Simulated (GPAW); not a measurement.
# Irreducible k-points of a Γ-centred 6×6×6 mesh for rhombohedral WS₂

A ground-state calculation for a crystal solves the same electronic problem at every k-point of a mesh. Points related by symmetry have the same energies, so only one of each set has to be treated, and the cost of the run is close to proportional to the number of such sets. We count them for the 3R form of WS₂, a layered crystal without an inversion centre, first by a division and then exactly.

## Which k-points are equivalent

Let R be a point operation of the crystal. Applied to a Bloch state with wave vector k, it gives a state of the same energy with wave vector Rk:

E_n(Rk) = E_n(k)

In a non-magnetic crystal, time reversal turns a state at k into one at −k with the same energy:

E_n(−k) = E_n(k)

With spin–orbit coupling, which is strong in tungsten compounds, the spin is reversed as well, but the energies at k and −k remain the same. The group G that acts on k is therefore the point group P with inversion added, known as the Laue group.

For R3m, P holds the identity, two threefold rotations and three mirrors. Multiplying each by k → −k adds the inversion, two threefold rotoinversions and three twofold rotations. The mirrors thus belong to the crystal itself, while the twofold rotations come from time reversal.

Points that differ by a reciprocal-lattice vector are the same point, which we write as ≡. No point has more than |G| distinct images, so a mesh of N points obeys

N_irr ≥ N/|G|

Equality would require every point to be in a general position. Points on axes and mirror planes have fewer images, as do points on zone faces that an operation returns to themselves modulo a reciprocal-lattice vector.

## The exact count

Let F(R) be the number of mesh points with Rk ≡ k. The sum of F(R) over the group counts all pairs (R, k) in which R leaves k in place. The same pairs can be counted point by point. If m operations fix k, then k has |G|/m distinct images, each also fixed by m operations, so every set of equivalent points contributes exactly |G| pairs. This gives Burnside's lemma:

N_irr = (1/|G|) Σ_R F(R)

To find F, we write k = (a, b, c)/n in a rhombohedral reciprocal basis, with a, b and c integers modulo n. The threefold rotation permutes the three coordinates cyclically, and a mirror exchanges two of them. For even n the conditions and counts are:

- identity: no condition, n³ points
- mirror: a ≡ b, n² points
- twofold rotation: a ≡ −b and 2c ≡ 0, 2n points
- inversion: 2a ≡ 2b ≡ 2c ≡ 0, 8 points
- threefold rotation: a ≡ b ≡ c, n points
- threefold rotoinversion: a ≡ b ≡ c and 2a ≡ 0, 2 points

The three divisions must be equal, since otherwise the threefold rotation would not map the mesh onto itself.

## The numbers for WS₂

The structure has its measured geometry from diffraction; the starting structure was taken from the Crystallography Open Database. Only its symmetry enters the count.

| quantity | symbol | value | unit | origin |
| --- | --- | --- | --- | --- |
| divisions along reciprocal vector 1 | n_1 | 6 | – | setting of the run |
| divisions along reciprocal vector 2 | n_2 | 6 | – | setting of the run |
| divisions along reciprocal vector 3 | n_3 | 6 | – | setting of the run |
| order of the point group | ∣P∣ | 6 | – | from the space group |
| order of the group acting on k (point group with k → −k added) | ∣G∣ | 12 | – | from the space group |
| mesh points with k ≡ −k | F(I) | 8 | – | 2 for each even division and 1 for each odd one, multiplied |

The full mesh contains

N = n₁ × n₂ × n₃ = 6 × 6 × 6 = 216 points

and the rough division gives

N/|G| = 216/12 = 18.0

For the exact count, the conditions above are evaluated at n = 6.

operations of G on this mesh, gathered by kind and by the number of mesh points that each leaves in place (from the rotation matrices in the basis of the cell: F counts the solutions of (Rᵀ − 1)k = integer vector on the mesh):

| kind of operation | number of operations | fixed points F of each | product |
| --- | --- | --- | --- |
| identity | 1 | 216 | 216 |
| mirror | 3 | 36 | 108 |
| twofold rotation | 3 | 12 | 36 |
| inversion | 1 | 8 | 8 |
| threefold rotation | 2 | 6 | 12 |
| threefold rotoinversion | 2 | 2 | 4 |

Adding the last column gives

Σ_R F(R) = 216 + 108 + 36 + 8 + 12 + 4 = 384

and hence

N_irr = 384/12 = 32

The saving against the full mesh is

N/N_irr = 216/32 = 6.75

The ideal saving would be |G| = 12, so the share reached is

η = 6.75/12 = 0.56

If time reversal were the only symmetry left, the group would hold just the identity and the inversion, and the same lemma would give

N_TR = (N + F(I))/2 = (216 + 8)/2 = 112

| step | symbol | value | unit |
| --- | --- | --- | --- |
| points in the mesh | N | 216 | – |
| rough estimate | N/∣G∣ | 18.0 | – |
| sum of the products | Σ_R F(R) | 384 | – |
| irreducible k-points | N_irr | 32 | – |
| saving against the full mesh | N/N_irr | 6.75 | – |
| share of the ideal saving that is reached | η | 0.56 | – |
| count with time reversal alone | N_TR | 112 | – |

## Comparison with the program's count

| quantity | by hand | reference | unit | hand value less reference |
| --- | --- | --- | --- | --- |
| irreducible k-points, against the number that the program reduced the mesh to | 32 | 32 (a) | – | 0 |
| rough estimate, against the same number | 18.0 | 32 (a) | – | −14.0 (−44 %) |

(a) Full calculation: GPAW 26.7.0, DFT, LDA, plane waves, PAW.

The reference is the number of points to which the program reduced its mesh. It rests on the same symmetries as our count and does not depend on the density functional. The exact agreement therefore confirms that the program recognised the full group; it is no test of the computed electronic structure.

The rough division is 14 points too low, or 44 %, and the table of fixed points accounts for the whole difference. The mirrors add 108/12 = 9 points and the twofold rotations 36/12 = 3. The inversion, threefold rotations and rotoinversions together add the remaining 2. The mirrors dominate because each fixes a whole plane of the mesh, of the order of N^(2/3) points.

## What limits the result

The inputs are integers and carry no measuring error. The input that can spoil the answer is the group. A displaced atom, a strain or an electric field can remove point operations and raise the count, at most to N_TR while time reversal holds. Magnetic order can remove that symmetry too, and the count can then rise to N. Coordinates rounded too coarsely can have a similar effect if the program no longer recognises an operation.

For the intact crystal and even n, the fixed-point counts combine to

N_irr = (n³ + 3n² + 8n + 12)/12

For n = 2 this gives 4, which can be checked directly: the sets are Γ, the three points with one coordinate ½, the three with two, and the single point with all three.

Near n = 6 the count grows roughly as n^2.4. Only for dense meshes does the cubic term prevail, so that the ratio of N_irr to N/|G| approaches 1 and the saving approaches |G|. The formula holds for Γ-centred meshes; a shifted mesh has different fixed points and must be counted afresh.

Measured cost of this study's runs, whether or not they are used above (GPAW, LDA, WS2, 3 atoms, cutoff 450 eV), all on 4 MPI ranks of Arm Neoverse V2, shared host:

| run | k-mesh | bands | wall time |
| --- | --- | --- | --- |
| SCF | 8×8×8 | – | 15 s |
| states at fixed density | 6×6×6 | 39 | 15 s |

Each time is that of one step. Some steps read the files of earlier runs, which need not all be listed here.
